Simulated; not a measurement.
## A scaling study of G0W0 on SrC2 (C2/c)

How does the cost of G0W0 grow with the cell? The test case is SrC2 (C2/c).

Main program and level: unnamed code; G0W0 on LDA, plane waves, PAW.

Report form: the programs' logs are mostly left out.

### Step 1. The starting structure

The structure is monoclinic, space group C2/c (No. 15). Conventional cell: a = 7.045 Å, b = 4.468 Å, c = 7.684 Å, α = 90.00°, β = 107.22°, γ = 90.00°. Nearest to Sr lie 10 C at 2.75 to 3.30 Å. Nearest to C lie 1 C at 1.25 Å and 5 Sr at 2.75 to 3.30 Å. Farther neighbours are not listed.

Geometry: measured cell, ions relaxed with LDA. The runs that relaxed it are not among those shown. The default PAW set here is soft_2. Its files were made with PBE.

### Step 2. 6 atoms (1×1×1 cells), 4×4×2 mesh

Now the one-shot GW correction: screening in the RPA, then the self-energy of the levels asked for.

Contents of input.yaml:

```yaml
crystal:
  lattice:
    - [3.52275, -2.23405, 0.0]
    - [3.52275, 2.23405, 0.0]
    - [-2.2746643701, 0.0, 7.3391832627]
  atoms:
    - { symbol: Sr, position: [0.816395337, 0.183604663, 0.25] }
    - { symbol: Sr, position: [0.183604663, 0.816395337, 0.75] }
    - { symbol: C, position: [0.1291512384, 0.420579887, 0.0567686309] }
    - { symbol: C, position: [0.579420113, 0.8708487616, 0.4432313691] }
    - { symbol: C, position: [0.8708487616, 0.579420113, 0.9432313691] }
    - { symbol: C, position: [0.420579887, 0.1291512384, 0.5567686309] }
kpoints:
  mp_grid: { grid: [4, 4, 2] }
hamiltonian:
  xc: lda
scf:
  occupations: { method: fixed }
gw:
  n_empty_bands: 121
  ecut_chi: 60.0
  qp_bands: [v1, c1]
  qp_kpoints: band_edges
  screening: { model: contour_deformation }
```

Started as:

```
$ dft run input.yaml --threads 16 --pin off --max-ram 36864MiB --backend cpu --events-out ev --progress --plain --runs-dir out
```

Elapsed: 5.3 s, on 16 threads of Arm Neoverse V2, shared host; peak memory 1 GiB.

Numbers from this step:

| Item | Value |
| --- | --- |
| bands summed | 139 |
| RPA ε∞ on this mesh (eigenvalues) | 3.328, 3.554, 3.619 |
| plane waves in the screening matrix | 123 |
| q-points in the mesh | 32 |
| G0W0 gap on the mesh | 3.773 eV |
| k of the valence top | 0.25, -0.25, 0 |
| k of the conduction bottom | -0.5, -0.5, 0 |
| starting gap on the mesh | 2.078 eV |
| Z at the valence top | 0.7547 |
| Z at the conduction bottom | 0.8137 |
| least direct G0W0 gap on the computed points | 4.162 eV |

The gap on the mesh goes from 2.08 eV to 3.77 eV, a correction of +1.69 eV. Between the two edge states, bare exchange in place of the xc potential would open the gap by 8.44 eV, and correlation takes back 6.74 eV.

### Step 3. No symmetry, 4×4×2 mesh

input.yaml: that of step 2 with these lines changed.

```diff
@@ -12,2 +12,3 @@
     - { symbol: C, position: [0.420579887, 0.1291512384, 0.5567686309] }
+  symmetry: { detect: false }
 kpoints:
```

Run time: 12 s. Hardware: 16 threads; peak memory 1.8 GiB.

Numbers from this step:

* bands summed: 139
* RPA ε∞ on this mesh (eigenvalues): 3.328, 3.554, 3.619
* plane waves in the screening matrix: 123
* G0W0 gap on the mesh: 3.773 eV
* k of the valence top: 0.25, -0.25, 0
* k of the conduction bottom: -0.5, -0.5, 0
* starting gap on the mesh: 2.078 eV
* least direct G0W0 gap on the computed points: 4.162 eV

Against the run with 4×4×2 mesh, 121 empty bands, screening to 60 eV, the gap moves by +0.000 eV.

### Step 4. 1 thread, 4×4×2 mesh

input.yaml: that of step 3 with these lines changed.

```diff
@@ -12,3 +12,2 @@
     - { symbol: C, position: [0.420579887, 0.1291512384, 0.5567686309] }
-  symmetry: { detect: false }
 kpoints:
```

Started as:

```
$ dft run input.yaml --threads 1 --pin off --max-ram 36864MiB --backend cpu --events-out ev --progress --plain --runs-dir out
```

The job ended after 41 s (1 thread; peak memory 0.38 GiB).

Numbers from this step:

```yaml
bands_summed: 139
rpa_eps_infinity_on_this_mesh_eigenvalues: 3.328, 3.554, 3.619
plane_waves_in_the_screening_matrix: 123
g0w0_gap_on_the_mesh: 3.773 eV
k_of_the_valence_top: 0.25, -0.25, 0
k_of_the_conduction_bottom: -0.5, -0.5, 0
starting_gap_on_the_mesh: 2.078 eV
least_direct_g0w0_gap_on_the_computed_points: 4.162 eV
```

Against the run with 4×4×2 mesh, 121 empty bands, screening to 60 eV, the gap moves by +0.000 eV.

### Step 5. 2 threads, 4×4×2 mesh

input.yaml is that of step 4.

Started as:

```
$ dft run input.yaml --threads 2 --pin off --max-ram 36864MiB --backend cpu --events-out ev --progress --plain --runs-dir out
```

Elapsed: 22 s, on 2 threads; peak memory 0.42 GiB; 43 s of CPU time.

(Unchanged from step 4.)

Against the run with 4×4×2 mesh, 121 empty bands, screening to 60 eV, the gap moves by +0.000 eV.

### Step 6. 4 threads, 4×4×2 mesh

input.yaml is that of step 5.

Started as:

```
$ dft run input.yaml --threads 4 --pin off --max-ram 36864MiB --backend cpu --events-out ev --progress --plain --runs-dir out
```

It took 12 s on 4 threads; peak memory 0.52 GiB.

(Unchanged from step 4.)

Against the run with 4×4×2 mesh, 121 empty bands, screening to 60 eV, the gap moves by +0.000 eV.

### Step 7. 8 threads, 4×4×2 mesh

input.yaml is that of step 6.

Started as:

```
$ dft run input.yaml --threads 8 --pin off --max-ram 36864MiB --backend cpu --events-out ev --progress --plain --runs-dir out
```

Elapsed: 7.4 s, on 8 threads; peak memory 0.73 GiB.

(Unchanged from step 4.)

Against the run with 4×4×2 mesh, 121 empty bands, screening to 60 eV, the gap moves by +0.000 eV.

### Step 8. 12 atoms (2×1×1 cells), 2×4×2 mesh

Contents of input.yaml:

```yaml
crystal:
  lattice:
    - [7.0455, -4.4681, 0.0]
    - [3.52275, 2.23405, 0.0]
    - [-2.2746643701, 0.0, 7.3391832627]
  atoms:
    - { symbol: Sr, position: [0.4081976685, 0.183604663, 0.25] }
    - { symbol: Sr, position: [0.0918023315, 0.816395337, 0.75] }
    - { symbol: C, position: [0.0645756192, 0.420579887, 0.0567686309] }
    - { symbol: C, position: [0.2897100565, 0.8708487616, 0.4432313691] }
    - { symbol: C, position: [0.4354243808, 0.579420113, 0.9432313691] }
    - { symbol: C, position: [0.2102899435, 0.1291512384, 0.5567686309] }
    - { symbol: Sr, position: [0.9081976685, 0.183604663, 0.25] }
    - { symbol: Sr, position: [0.5918023315, 0.816395337, 0.75] }
    - { symbol: C, position: [0.5645756192, 0.420579887, 0.0567686309] }
    - { symbol: C, position: [0.7897100565, 0.8708487616, 0.4432313691] }
    - { symbol: C, position: [0.9354243808, 0.579420113, 0.9432313691] }
    - { symbol: C, position: [0.7102899435, 0.1291512384, 0.5567686309] }
kpoints:
  mp_grid: { grid: [2, 4, 2] }
hamiltonian:
  xc: lda
scf:
  occupations: { method: fixed }
gw:
  n_empty_bands: 242
  ecut_chi: 60.0
  qp_bands: [v1, c1]
  qp_kpoints: band_edges
  screening: { model: contour_deformation }
```

Started as:

```
$ dft run input.yaml --threads 16 --pin off --max-ram 36864MiB --backend cpu --events-out ev --progress --plain --runs-dir out
```

Wall time 21 s (16 threads); peak memory 2.8 GiB.

Numbers from this step:

```yaml
bands_summed: 278
rpa_eps_infinity_on_this_mesh_eigenvalues: 3.327, 3.554, 3.619
plane_waves_in_the_screening_matrix: 243
g0w0_gap_on_the_mesh: 3.773 eV
k_of_the_valence_top: -0.5, 0.25, 0
k_of_the_conduction_bottom: 0, -0.5, 0
starting_gap_on_the_mesh: 2.078 eV
least_direct_g0w0_gap_on_the_computed_points: 3.823 eV
```

The gap on the mesh goes from 2.08 eV to 3.77 eV, a correction of +1.69 eV. Between the two edge states, bare exchange in place of the xc potential would open the gap by 8.44 eV, and correlation takes back 6.74 eV.

### Step 9. 24 atoms (2×2×1 cells), 2×2×2 mesh

Contents of input.yaml:

```yaml
crystal:
  lattice:
    - [7.0455, -4.4681, 0.0]
    - [7.0455, 4.4681, 0.0]
    - [-2.2746643701, 0.0, 7.3391832627]
  atoms:
    - { symbol: Sr, position: [0.4081976685, 0.0918023315, 0.25] }
    - { symbol: Sr, position: [0.0918023315, 0.4081976685, 0.75] }
    - { symbol: C, position: [0.0645756192, 0.2102899435, 0.0567686309] }
    - { symbol: C, position: [0.2897100565, 0.4354243808, 0.4432313691] }
    - { symbol: C, position: [0.4354243808, 0.2897100565, 0.9432313691] }
    - { symbol: C, position: [0.2102899435, 0.0645756192, 0.5567686309] }
    - { symbol: Sr, position: [0.4081976685, 0.5918023315, 0.25] }
    - { symbol: Sr, position: [0.0918023315, 0.9081976685, 0.75] }
    - { symbol: C, position: [0.0645756192, 0.7102899435, 0.0567686309] }
    - { symbol: C, position: [0.2897100565, 0.9354243808, 0.4432313691] }
    - { symbol: C, position: [0.4354243808, 0.7897100565, 0.9432313691] }
    - { symbol: C, position: [0.2102899435, 0.5645756192, 0.5567686309] }
    - { symbol: Sr, position: [0.9081976685, 0.0918023315, 0.25] }
    - { symbol: Sr, position: [0.5918023315, 0.4081976685, 0.75] }
    - { symbol: C, position: [0.5645756192, 0.2102899435, 0.0567686309] }
    - { symbol: C, position: [0.7897100565, 0.4354243808, 0.4432313691] }
    - { symbol: C, position: [0.9354243808, 0.2897100565, 0.9432313691] }
    - { symbol: C, position: [0.7102899435, 0.0645756192, 0.5567686309] }
    - { symbol: Sr, position: [0.9081976685, 0.5918023315, 0.25] }
    - { symbol: Sr, position: [0.5918023315, 0.9081976685, 0.75] }
    - { symbol: C, position: [0.5645756192, 0.7102899435, 0.0567686309] }
    - { symbol: C, position: [0.7897100565, 0.9354243808, 0.4432313691] }
    - { symbol: C, position: [0.9354243808, 0.7897100565, 0.9432313691] }
    - { symbol: C, position: [0.7102899435, 0.5645756192, 0.5567686309] }
kpoints:
  mp_grid: { grid: [2, 2, 2] }
hamiltonian:
  xc: lda
scf:
  occupations: { method: fixed }
gw:
  n_empty_bands: 484
  ecut_chi: 60.0
  qp_bands: [v1, c1]
  qp_kpoints: band_edges
  screening: { model: contour_deformation }
```

Run time: 53 s. Hardware: 16 threads; peak memory 6.2 GiB; 12 min of CPU time.

This step gave:

| Quantity | Value |
| --- | --- |
| bands summed | 556 |
| RPA ε∞ on this mesh (eigenvalues) | 3.328, 3.554, 3.619 |
| plane waves in the screening matrix | 481 |
| G0W0 gap on the mesh | 3.773 eV |
| k of the valence top | -0.5, -0.5, 0 |
| k of the conduction bottom | 0, 0, 0 |
| starting gap on the mesh | 2.078 eV |
| least direct G0W0 gap on the computed points | 3.823 eV |

The gap on the mesh goes from 2.08 eV to 3.77 eV, a correction of +1.69 eV. Between the two edge states, bare exchange in place of the xc potential would open the gap by 8.44 eV, and correlation takes back 6.74 eV.

### Step 10. 48 atoms (2×2×2 cells), 2×2×1 mesh

Contents of input.yaml:

```yaml
crystal:
  lattice:
    - [7.0455, -4.4681, 0.0]
    - [7.0455, 4.4681, 0.0]
    - [-4.5493287402, 0.0, 14.6783665254]
  atoms:
    - { symbol: Sr, position: [0.4081976685, 0.0918023315, 0.125] }
    - { symbol: Sr, position: [0.0918023315, 0.4081976685, 0.375] }
    - { symbol: C, position: [0.0645756192, 0.2102899435, 0.0283843154] }
    - { symbol: C, position: [0.2897100565, 0.4354243808, 0.2216156846] }
    - { symbol: C, position: [0.4354243808, 0.2897100565, 0.4716156846] }
    - { symbol: C, position: [0.2102899435, 0.0645756192, 0.2783843154] }
    - { symbol: Sr, position: [0.4081976685, 0.0918023315, 0.625] }
    - { symbol: Sr, position: [0.0918023315, 0.4081976685, 0.875] }
[... 36 atom lines left out ...]
    - { symbol: C, position: [0.5645756192, 0.7102899435, 0.5283843154] }
    - { symbol: C, position: [0.7897100565, 0.9354243808, 0.7216156846] }
    - { symbol: C, position: [0.9354243808, 0.7897100565, 0.9716156846] }
    - { symbol: C, position: [0.7102899435, 0.5645756192, 0.7783843154] }
kpoints:
  mp_grid: { grid: [2, 2, 1] }
hamiltonian:
  xc: lda
scf:
  occupations: { method: fixed }
gw:
  n_empty_bands: 968
  ecut_chi: 60.0
  qp_bands: [v1, c1]
  qp_kpoints: band_edges
  screening: { model: contour_deformation }
```

Elapsed: 2.8 min, on 16 threads; peak memory 14 GiB; 38 min of CPU time.

Numbers from this step:

```
bands summed                                 : 1112
RPA ε∞ on this mesh (eigenvalues)            : 3.328, 3.554, 3.619
plane waves in the screening matrix          : 973
G0W0 gap on the mesh                         : 3.773 eV
k of the valence top                         : -0.5, -0.5, 0
k of the conduction bottom                   : 0, 0, 0
starting gap on the mesh                     : 2.078 eV
least direct G0W0 gap on the computed points : 3.822 eV
```

The gap on the mesh goes from 2.08 eV to 3.77 eV, a correction of +1.69 eV. Between the two edge states, bare exchange in place of the xc potential would open the gap by 8.44 eV, and correlation takes back 6.74 eV.

### Step 11. 96 atoms (4×2×2 cells), 1×2×1 mesh

Contents of input.yaml:

```yaml
crystal:
  lattice:
    - [14.091, -8.9362, 0.0]
    - [7.0455, 4.4681, 0.0]
    - [-4.5493287402, 0.0, 14.6783665254]
  atoms:
    - { symbol: Sr, position: [0.2040988343, 0.0918023315, 0.125] }
    - { symbol: Sr, position: [0.0459011657, 0.4081976685, 0.375] }
    - { symbol: C, position: [0.0322878096, 0.2102899435, 0.0283843154] }
    - { symbol: C, position: [0.1448550283, 0.4354243808, 0.2216156846] }
    - { symbol: C, position: [0.2177121904, 0.2897100565, 0.4716156846] }
    - { symbol: C, position: [0.1051449717, 0.0645756192, 0.2783843154] }
    - { symbol: Sr, position: [0.2040988343, 0.0918023315, 0.625] }
    - { symbol: Sr, position: [0.0459011657, 0.4081976685, 0.875] }
    - { symbol: C, position: [0.0322878096, 0.2102899435, 0.5283843154] }
    - { symbol: C, position: [0.1448550283, 0.4354243808, 0.7216156846] }
    - { symbol: C, position: [0.2177121904, 0.2897100565, 0.9716156846] }
    - { symbol: C, position: [0.1051449717, 0.0645756192, 0.7783843154] }
    - { symbol: Sr, position: [0.2040988343, 0.5918023315, 0.125] }
    - { symbol: Sr, position: [0.0459011657, 0.9081976685, 0.375] }
    - { symbol: C, position: [0.0322878096, 0.7102899435, 0.0283843154] }
    - { symbol: C, position: [0.1448550283, 0.9354243808, 0.2216156846] }
    - { symbol: C, position: [0.2177121904, 0.7897100565, 0.4716156846] }
    - { symbol: C, position: [0.1051449717, 0.5645756192, 0.2783843154] }
    - { symbol: Sr, position: [0.2040988343, 0.5918023315, 0.625] }
    - { symbol: Sr, position: [0.0459011657, 0.9081976685, 0.875] }
    - { symbol: C, position: [0.0322878096, 0.7102899435, 0.5283843154] }
    - { symbol: C, position: [0.1448550283, 0.9354243808, 0.7216156846] }
    - { symbol: C, position: [0.2177121904, 0.7897100565, 0.9716156846] }
    - { symbol: C, position: [0.1051449717, 0.5645756192, 0.7783843154] }
    - { symbol: Sr, position: [0.4540988343, 0.0918023315, 0.125] }
    - { symbol: Sr, position: [0.2959011657, 0.4081976685, 0.375] }
    - { symbol: C, position: [0.2822878096, 0.2102899435, 0.0283843154] }
    - { symbol: C, position: [0.3948550283, 0.4354243808, 0.2216156846] }
    - { symbol: C, position: [0.4677121904, 0.2897100565, 0.4716156846] }
    - { symbol: C, position: [0.3551449717, 0.0645756192, 0.2783843154] }
[... 60 atom lines left out ...]
    - { symbol: Sr, position: [0.9540988343, 0.5918023315, 0.625] }
    - { symbol: Sr, position: [0.7959011657, 0.9081976685, 0.875] }
    - { symbol: C, position: [0.7822878096, 0.7102899435, 0.5283843154] }
    - { symbol: C, position: [0.8948550283, 0.9354243808, 0.7216156846] }
    - { symbol: C, position: [0.9677121904, 0.7897100565, 0.9716156846] }
    - { symbol: C, position: [0.8551449717, 0.5645756192, 0.7783843154] }
kpoints:
  mp_grid: { grid: [1, 2, 1] }
hamiltonian:
  xc: lda
scf:
  occupations: { method: fixed }
gw:
  n_empty_bands: 1936
  ecut_chi: 60.0
  qp_bands: [v1, c1]
  qp_kpoints: band_edges
  screening: { model: contour_deformation }
```

Run time: 14 min. Hardware: 16 threads; peak memory 19 GiB.

Numbers from this step:

```
bands summed                                 : 2224
RPA ε∞ on this mesh (eigenvalues)            : 3.327, 3.554, 3.619
plane waves in the screening matrix          : 1953
G0W0 gap on the mesh                         : 3.773 eV
k of the valence top                         : 0, -0.5, 0
k of the conduction bottom                   : 0, 0, 0
starting gap on the mesh                     : 2.078 eV
least direct G0W0 gap on the computed points : 3.823 eV
```

The gap on the mesh goes from 2.08 eV to 3.77 eV, a correction of +1.69 eV. Between the two edge states, bare exchange in place of the xc potential would open the gap by 8.44 eV, and correlation takes back 6.74 eV.

### Step 12. The runs together

A supercell on the folded mesh samples the same points as the primitive cell, so the gap should stay. Times are wall times on shared hardware, named with each run.

```csv
run,mesh,irreducible k,bands,screening plane waves,threads,gap (eV),time,CPU time,host memory (GiB)
6 atoms (1×1×1 cells),4×4×2,14,139,123,16,3.773,5.3 s,62 s,1.0
no symmetry,4×4×2,20,139,123,16,3.773,12 s,2.4 min,1.8
1 thread,4×4×2,14,139,123,1,3.773,41 s,41 s,0.38
2 threads,4×4×2,14,139,123,2,3.773,22 s,43 s,0.42
4 threads,4×4×2,14,139,123,4,3.773,12 s,44 s,0.52
8 threads,4×4×2,14,139,123,8,3.773,7.4 s,49 s,0.73
12 atoms (2×1×1 cells),2×4×2,12,278,243,16,3.773,21 s,4.7 min,2.8
24 atoms (2×2×1 cells),2×2×2,6,556,481,16,3.773,53 s,12 min,6.2
48 atoms (2×2×2 cells),2×2×1,3,1112,973,16,3.773,2.8 min,38 min,14
96 atoms (4×2×2 cells),1×2×1,2,2224,1953,16,3.773,14 min,3.6 h,19
```

### Step 13. What came out

| Quantity | Value |
| --- | --- |
| 6 atoms (1×1×1 cells) | 5.3 s, gap 3.77 eV |
| no symmetry | 12 s, gap 3.77 eV |
| 1 thread | 41 s, gap 3.77 eV |
| 2 threads | 22 s, gap 3.77 eV |
| 4 threads | 12 s, gap 3.77 eV |
| 8 threads | 7.4 s, gap 3.77 eV |
| 12 atoms (2×1×1 cells) | 21 s, gap 3.77 eV |
| 24 atoms (2×2×1 cells) | 53 s, gap 3.77 eV |
| 48 atoms (2×2×2 cells) | 2.8 min, gap 3.77 eV |
| 96 atoms (4×2×2 cells) | 14 min, gap 3.77 eV |

**Reading.** From 6 to 96 atoms the gap stays within 0.000 eV, while the time grows 158-fold. Over the last step it grows as about the power 2.3 of the size; fewer k points offset part of the fourth-power cost of the screening. Without symmetry the mesh holds 20 points in place of 14, the run takes 2.3 times as long and the gap changes by +0.000 eV. Going from 1 to 16 threads speeds the run 7.7-fold, an efficiency of about 48 %. The host was shared, so single times are good to a factor of about two.

[Paths, hosts, dates, memory and timing lines, banners, echoed tables and standing remarks are left out of the program output.]

[Logs are printed without paths, hosts, clocks, repeated set-up lines and the standing remarks that a program may print on its own settings, such as how far it seeks lower states.]

[Runs of the session that timed out or met a known fault of the program may be left out.]

[Cells called generated may have been cut or substituted from an entry of the Crystallography Open Database or the Materials Project.]

[Hosts, paths, dates, database ids (printed as entryN), source tags and the programs' standing remarks are cut or masked in the printed files.]
